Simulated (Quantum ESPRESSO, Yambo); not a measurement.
Two runs on ZnSe (Stilleite).

Symmetry: F-43m, No. 216, cubic system. Conventional cell: a = 5.668 Å, b = 5.668 Å, c = 5.668 Å, α = 90.00°, β = 90.00°, γ = 90.00°. Zn has 4 Se at 2.45 Å nearest. Nearest to Se lie 4 Zn at 2.45 Å. Farther neighbours and most contacts between anions are not listed.

```xyz
2
Lattice="0.0000 2.8338 2.8338 2.8338 0.0000 2.8338 2.8338 2.8338 0.0000" Properties=species:S:1:pos:R:3 pbc="T T T"
Zn    0.0000    0.0000    0.0000
Se    1.4169    1.4169    1.4169
```

The cell and positions come from the Crystallography Open Database and are kept as given unless a step says otherwise.

The first (Yambo, G0W0 on PBE, norm-conserving files, 4×4×4 mesh, 241 bands, screening to 231.3 eV, Godby-Needs plasmon pole) moved the gap on the mesh from 1.29 eV to 2.04 eV.

Question: What gap does the second give (Yambo, G0W0 on PBE, norm-conserving files, 4×4×4 mesh, 559 bands, screening to 353.7 eV, Godby-Needs plasmon pole)?

2.04 eV, that is +0.004 eV from the first. More bands and a higher cutoff deepen the correlation part, unequally for the two edges.

In the G0W0 run levels were corrected at 1 k point alone, so a gap called «on the mesh» is the least over those, and an edge elsewhere would be missed.

The 4×4×4 mesh is coarse for this cell, which bears on the long-range parts of exchange and screening.

Wall times in the study that this comes from, which may hold more runs than are used here (PBE, ZnSe, 2 atoms, cutoff 104 Ry), all on 8 MPI ranks of Arm Neoverse V1, shared host:

| program | run | k-mesh | bands | wall time |
| --- | --- | --- | --- | --- |
| Quantum ESPRESSO's pw.x | SCF | 6×6×6 | – | 7.3 s |
| Quantum ESPRESSO's pw.x | states at fixed density | 4×4×4 | 559 | 77 s |

Each time is that of one step. Some steps read the files of earlier runs, which need not all be listed here.

[Paths, hosts, dates, memory and timing lines, banners, echoed tables and standing remarks are left out of the program output.]

[Logs are printed without paths, hosts, clocks, repeated set-up lines and the standing remarks that a program may print on its own settings, such as how far it seeks lower states.]

[Runs of the session that timed out or met a known fault of the program may be left out.]

[Hosts, paths, dates, database ids (printed as entryN), source tags and the programs' standing remarks are cut or masked in the printed files.]

[This study's Quantum ESPRESSO runs used version 7.5.]
